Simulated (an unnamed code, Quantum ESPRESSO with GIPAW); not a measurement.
# From a shielding tensor to span, skew and asymmetry: 19F in KY3F10

A GIPAW calculation (PBEsol, plane-wave PAW, Quantum ESPRESSO with GIPAW in a patched development version; no macroscopic shape term) gives this shielding tensor, in ppm and Cartesian axes, for one F site of KY3F10 (atom 5; bound to Y2; site symmetry m):

```
     36.67      147.02       -1.05
    147.02      206.43        0.61
     -0.85        0.49        8.58
```

The cell is the R3m form of a database entry, atoms relaxed, static and at 0 K.

To turn shieldings into shifts, lines fitted to measured solids are used. 19F: δ = (90.6 − σ) / 1.258, zero at CFCl3, fitted to 14 measured values, from BaF2, BaLiF3, CdF2, InF3, K3YF6, KF, LiF, MgF2 and NaF and others, with a scatter of 7.1 ppm r.m.s. (CaF2, LaF3 and ScF3 fall off this line, as semilocal functionals put their cations' empty d or f shells too low, and are left out), on σ without the shape term. Kinds of site that fitted badly were split off after the misses were seen, so the scatter is that of the points kept.

**Task.** Find the isotropic shielding, the principal values, span and skew, and the reduced anisotropy and asymmetry, and turn them into shifts.

1. The isotropic value is a third of the trace: (36.67 + 206.43 + 8.58) / 3 = 83.9 ppm.

2. Line positions depend to first order on the symmetric part alone, (σ + σᵀ)/2. The antisymmetric part, at most 0.1 ppm here, drops out. Less the isotropic value, the symmetric part is

```
    -47.22      147.02       -0.95
    147.02      122.54        0.55
     -0.95        0.55      -75.31
```

3. For this traceless matrix D, let p = tr(D²)/6 = 11025 and q = det(D)/2 = 1031723. With φ = arccos(q / p^(3/2)) / 3 = 8.99°, the eigenvalues are 2√p cos(φ + 120°·m): 207.4, -75.3 and -132.1. So σ11 = -48.2, σ22 = 8.6 and σ33 = 291.3 ppm.

4. Span Ω = σ33 − σ11 = 339.5 ppm. Skew κ = 3(σ_iso − σ22)/Ω = 0.67.

5. In the Haeberlen order, zz is the value farthest from σ_iso (291.3), yy the nearest (8.6). The reduced anisotropy is σ_zz − σ_iso = 207.4 ppm and η = (σ_yy − σ_xx)/(σ_zz − σ_iso) = 0.27.

6. On the shift scale δ = (90.6 − σ) / 1.258: δ_iso = 5.3 ppm, δ11 = 110.4, δ22 = 65.2, δ33 = -159.6 ppm. From the shielding alone, a static powder pattern of a rigid site has its edges at δ11 and δ33 and its peak at δ22; dipolar couplings among these abundant spins would blur it. The line's scatter, 7.1 ppm, is the least error to expect on δ_iso. The slope was fitted to isotropic values, so its use on principal values is an assumption.

Wall times in the study that this comes from, which may hold more runs than are used here (PBEsol, KY3F10, 14 atoms, k-mesh 3×3×3, cutoff 55 Ry), all on 4 MPI ranks of Arm Neoverse V2, shared host:

| program | run | wall time |
| --- | --- | --- |
| Quantum ESPRESSO | SCF | 50 s |
| Quantum ESPRESSO's gipaw.x | NMR shieldings | 8.9 min |

Each time is that of one step. Some steps read the files of earlier runs, which need not all be listed here.

[Banner, clock, file and message-heading lines were taken out of the pw.x and gipaw.x logs.]

[Logs are printed without paths, hosts, clocks, repeated set-up lines and the standing remarks that a program may print on its own settings, such as how far it seeks lower states.]

[Hosts, paths, dates, database ids (printed as entryN), source tags and the programs' standing remarks are cut or masked in the printed files.]

[This study's Quantum ESPRESSO runs used a patched development version (8.0dev).]
